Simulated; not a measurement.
# Pt (Fm-3m) as a conductor: channels at the Fermi level, part 2 of 2

Aim: how many channels does Pt (Fm-3m) offer at the Fermi level, and how does that depend on direction?

unnamed code; plane-wave DFT, PBE, PAW files; ballistic transport by layer matching (Landauer), zero bias.

So far, lead conductance per cell (G₀): step 3 (current along the normal of (100)) 2.11.

## (6) Sums over the Fermi surface

This step: plane-wave DFT, PBE, PAW files; ballistic transport by layer matching (Landauer), zero bias; Drude sums at 300 K from the states by energy.

Numbers from this step:

```yaml
neutral_level: -0.009267 eV from the run's Fermi level
dos_at_the_fermi_level: 2.009 states/eV a cell
dos_at_the_fermi_level_per_atom: 2.009 states/eV an atom
plasma_energies: 8.857, 8.857, 8.857 eV
r_m_s_fermi_speed: 474702 m/s
resistivity_x_relaxation_time_principal_values: 6.24e-22, 6.24e-22, 6.24e-22 Ω m s
resistivity_x_relaxation_time: 6.24e-22 Ω m s
```

Conductivity over relaxation time, 300 K, Cartesian axes of the cell (S/(m s)):

```
1603100000000000131072                      0                      0
                     0 1603100000000000131072                      0
                     0                      0 1603100000000000131072
```

The density of states, thermal kernel of 300 K by energy, zero at the neutral level; read off at these points:

```
energy (eV)  density of states, thermal kernel of 300 K (states/eV a cell)
      -1.50                                                           1.21
      -1.40                                                           1.16
      -1.35                                                           1.14
      -1.25                                                           1.11
      -1.20                                                           1.10
      -1.10                                                           1.09
      -1.00                                                           1.09
      -0.95                                                           1.09
      -0.85                                                           1.10
      -0.75                                                           1.12
      -0.70                                                           1.14
      -0.60                                                           1.18
      -0.55                                                           1.21
      -0.45                                                           1.29
      -0.35                                                           1.42
      -0.30                                                           1.53
      -0.20                                                           1.87
      -0.10                                                           2.03
      -0.05                                                           2.04
       0.00                                                           2.01
       0.05                                                           1.87
       0.10                                                           1.64
       0.20                                                           1.26
       0.30                                                          0.969
       0.35                                                          0.879
       0.45                                                          0.727
       0.55                                                          0.342
       0.60                                                          0.286
       0.70                                                          0.275
       0.75                                                          0.275
       0.85                                                          0.274
       0.95                                                          0.274
       1.00                                                          0.274
       1.10                                                          0.274
       1.20                                                          0.274
       1.25                                                          0.274
       1.35                                                          0.274
       1.40                                                          0.274
       1.50                                                          0.274
```

The squared plasma energy, xx = yy = zz by chemical potential, zero at the neutral level:

```csv
chemical potential (eV),"squared plasma energy, xx = yy = zz (eV²)"
-1.50,92.5
-1.35,92.1
-1.20,92.0
-1.05,92.3
-0.95,92.7
-0.80,93.4
-0.65,94.1
-0.50,94.7
-0.35,94.9
-0.20,92.5
-0.05,82.5
0.00,78.4
0.05,74.2
0.20,65.8
0.35,63.2
0.50,61.2
0.65,64.1
0.80,67.7
0.95,71.1
1.05,73.2
1.20,76.3
1.35,79.1
1.50,81.8
```

The last column is rho x lambda for a spherical Fermi surface alone. Sharvin, by row:

| run | G per area (S/m²) | 0.75 / (G per area) (Ω m²) |
| --- | --- | --- |
| hkl100 | 2.13e15 | 3.53e-16 |
| hkl110 | 2.11e15 | 3.56e-16 |
| hkl111 | 2.11e15 | 3.56e-16 |

## (7) Transmission mesh of span 20 Å

This rung of the mesh ladder takes 10×10 points.

This step: plane-wave DFT, PBE, PAW files; ballistic transport by layer matching (Landauer), zero bias.

The input, input.yaml:

```yaml
crystal:
  lattice:
    - [2.7731313745, 0.0, 0.0]
    - [-1.3865656872, 2.4016022183, 0.0]
    - [0.0, 0.0, 6.7927568571]
  atoms:
    - { symbol: Pt, position: [0.0, 0.0, 0.0] }
    - { symbol: Pt, position: [0.3333333333, 0.6666666667, 0.3333333333] }
    - { symbol: Pt, position: [0.6666666667, 0.3333333333, 0.6666666667] }
hamiltonian:
  xc: pbe
scf:
  occupations: { method: fermi_dirac, width: 0.05 }
kpoints:
  mp_grid: { grid: [16, 16, 6] }
output:
  transmission:
    leads: [[0, 0]]
    kmesh: [10, 10]
    e_range: [-0.27, 0.27]
    de: 0.036
```

Started as:

```sh
> dft run input.yaml --threads 4 --pin off --max-ram 14336MiB --backend cpu --events-out ev --progress --plain --runs-dir out
```

It took 16 s on 4 threads of Arm Neoverse N1, shared host; peak memory 0.44 GiB.

The run finished with changed settings (output.transmission.kmesh = [10, 10]); it serves as a test.

## (8) Transmission mesh of span 40 Å

This rung of the mesh ladder takes 18×18 points.

Edit input.yaml of step 7 so:

```diff
@@ -18,3 +18,3 @@
     leads: [[0, 0]]
-    kmesh: [10, 10]
+    kmesh: [18, 18]
     e_range: [-0.27, 0.27]
```

It took 38 s on 4 threads; peak memory 0.44 GiB; 1.7 min of CPU time.

The run finished with changed settings (output.transmission.kmesh = [18, 18]); it serves as a test.

## (9) Transmission mesh of span 130 Å: output.transmission.kmesh = [56, 56]

This rung of the mesh ladder takes 56×56 points.

Edit input.yaml of step 8 so:

```diff
@@ -18,3 +18,3 @@
     leads: [[0, 0]]
-    kmesh: [18, 18]
+    kmesh: [56, 56]
     e_range: [-0.27, 0.27]
```

It took 4.4 min on 4 threads; peak memory 0.43 GiB.

This step gave:

| Property | Result |
| --- | --- |
| ballistic conductance of the lead | 2.09e15 S/m² |
| estimated errors of the lead's conductance | 0, 1.1, 0.6 % (band edges, k-mesh, distance from neutral) |
| lead conductance per cell | 1.795 G₀ |

Per spin. Open channels, zone mean, lead against energy, zero at the Fermi level:

```csv
energy (eV),"open channels, zone mean, lead"
-0.270,1.90
-0.234,1.94
-0.198,2.02
-0.162,2.06
-0.126,2.02
-0.090,1.95
-0.054,1.93
-0.018,1.86
0.018,1.78
0.054,1.63
0.090,1.52
0.126,1.40
0.162,1.30
0.198,1.21
0.234,1.15
0.270,1.06
```

Open channels over k1 and k2. At -0.0180 eV from the Fermi level (the log's summary may quote the solved energy on the other side of it).

Ten even steps from '0' (0.01) to '9' (2.98), each cell a mean:
```
798666678766668866656678766565
679666789976567976633367653336
665877787567777776664364236446
665866664333566677566664102566
667776666433366667777678423497
589775666633356666677866756666
679653356664356665335796663346
668753334666446663333577666436
665774333356666663333367656656
665966655545666665455666786676
798866666666666666666666667896
678686666666666666666666667878
666667766433346666643335567756
654666775333356665665333348666
653466687533356663566643337686
664456679764466663346666437797
587555866877766664333666668786
676311476666776665333366667766
664520165666587666544467667856
653454365346667888776777788866
664346885434669965578998655798
666666666666666776666666666687
```
Columns: k1 (b1) from -0.5 to 0.482; rows upwards: k2 (b2) from -0.5 to 0.482.

K parallel (0, 0); listed up to 1.5 Å⁻¹. The Im kz of the slowest decaying states by energy, zero at the Fermi level:

| energy (eV) | decay 1 (Å⁻¹) | decay 2 (Å⁻¹) | decay 3 (Å⁻¹) | decay 4 (Å⁻¹) |
| --- | --- | --- | --- | --- |
| -0.270 | 0.0861 | 0.691 | 0.763 | - |
| -0.234 | 0.0928 | 0.696 | 0.764 | - |
| -0.198 | 0.0990 | 0.702 | 0.766 | - |
| -0.162 | 0.105 | 0.707 | 0.767 | - |
| -0.126 | 0.110 | 0.712 | 0.769 | - |
| -0.090 | 0.115 | 0.717 | 0.770 | - |
| -0.054 | 0.120 | 0.722 | 0.772 | - |
| -0.018 | 0.124 | 0.727 | 0.773 | - |
| 0.018 | 0.128 | 0.732 | 0.775 | - |
| 0.054 | 0.0357 | 0.132 | 0.736 | 0.776 |
| 0.090 | 0.0913 | 0.136 | 0.741 | 0.777 |
| 0.126 | 0.124 | 0.140 | 0.745 | 0.779 |
| 0.162 | 0.143 | 0.149 | 0.750 | 0.780 |
| 0.198 | 0.147 | 0.170 | 0.754 | 0.781 |
| 0.234 | 0.150 | 0.189 | 0.758 | 0.782 |
| 0.270 | 0.153 | 0.205 | 0.762 | 0.784 |

## (10) Conductance against the mesh

This step: plane-wave DFT, PBE, PAW files; ballistic transport by layer matching (Landauer), zero bias; conductance against the mesh across the current.

The ballistic conductance of the lead by span of the mesh:

```csv
span of the mesh (Å),ballistic conductance of the lead (S/m²)
20.0,2.0e15
40.0,2.1e15
80.0,2.1e15
130.0,2.1e15
```

## (11) Outcome

* Sharvin conductance along the normal of (100): 2.1e15 S/m²
* Sharvin conductance along the normal of (110): 2.1e15 S/m²
* Sharvin conductance along the normal of (111): 2.1e15 S/m²
* DOS at the Fermi level per atom: 2.01 states/eV an atom
* r.m.s. Fermi speed: 4.7e5 m/s
* resistivity × relaxation time: 6.2e-22 Ω m s

What this shows: Pt (Fm-3m) conducts ballistically at 2.1 to 2.1×10¹⁵ S/m², above copper's free-electron value, G0 k_F²/4π = 1.14×10¹⁵ S/m² for k_F = 1.36 Å⁻¹. The mean over these directions is 2.1×10¹⁵ S/m²; for a spherical Fermi surface 3/(4 G/A) would give ρλ = 3.5×10⁻¹⁶ Ω m², and narrow wires want a small ρλ. The best direction conducts 0.91 % more than the worst; with an error estimate of up to 3.1 % on each value, that isn't resolved. This Fermi surface has several sheets, so the spherical formula is a guide alone. With the measured resistivity, 10.8 µΩ cm at 300 K (CRC Handbook of Chemistry and Physics, 84th ed., 2003, Electrical Resistivity of Pure Metals), ρτ gives a relaxation time of 5.8 fs and a mean free path near 2.7 nm. A ballistic conductance counts channels; it says nothing of how often electrons scatter. Spin-orbit coupling is left out, which matters for Pt.

[Logs are printed without paths, hosts, clocks, repeated set-up lines and the standing remarks that a program may print on its own settings, such as how far it seeks lower states.]

[Hosts, paths, dates, database ids (printed as entryN), source tags and the programs' standing remarks are cut or masked in the printed files.]
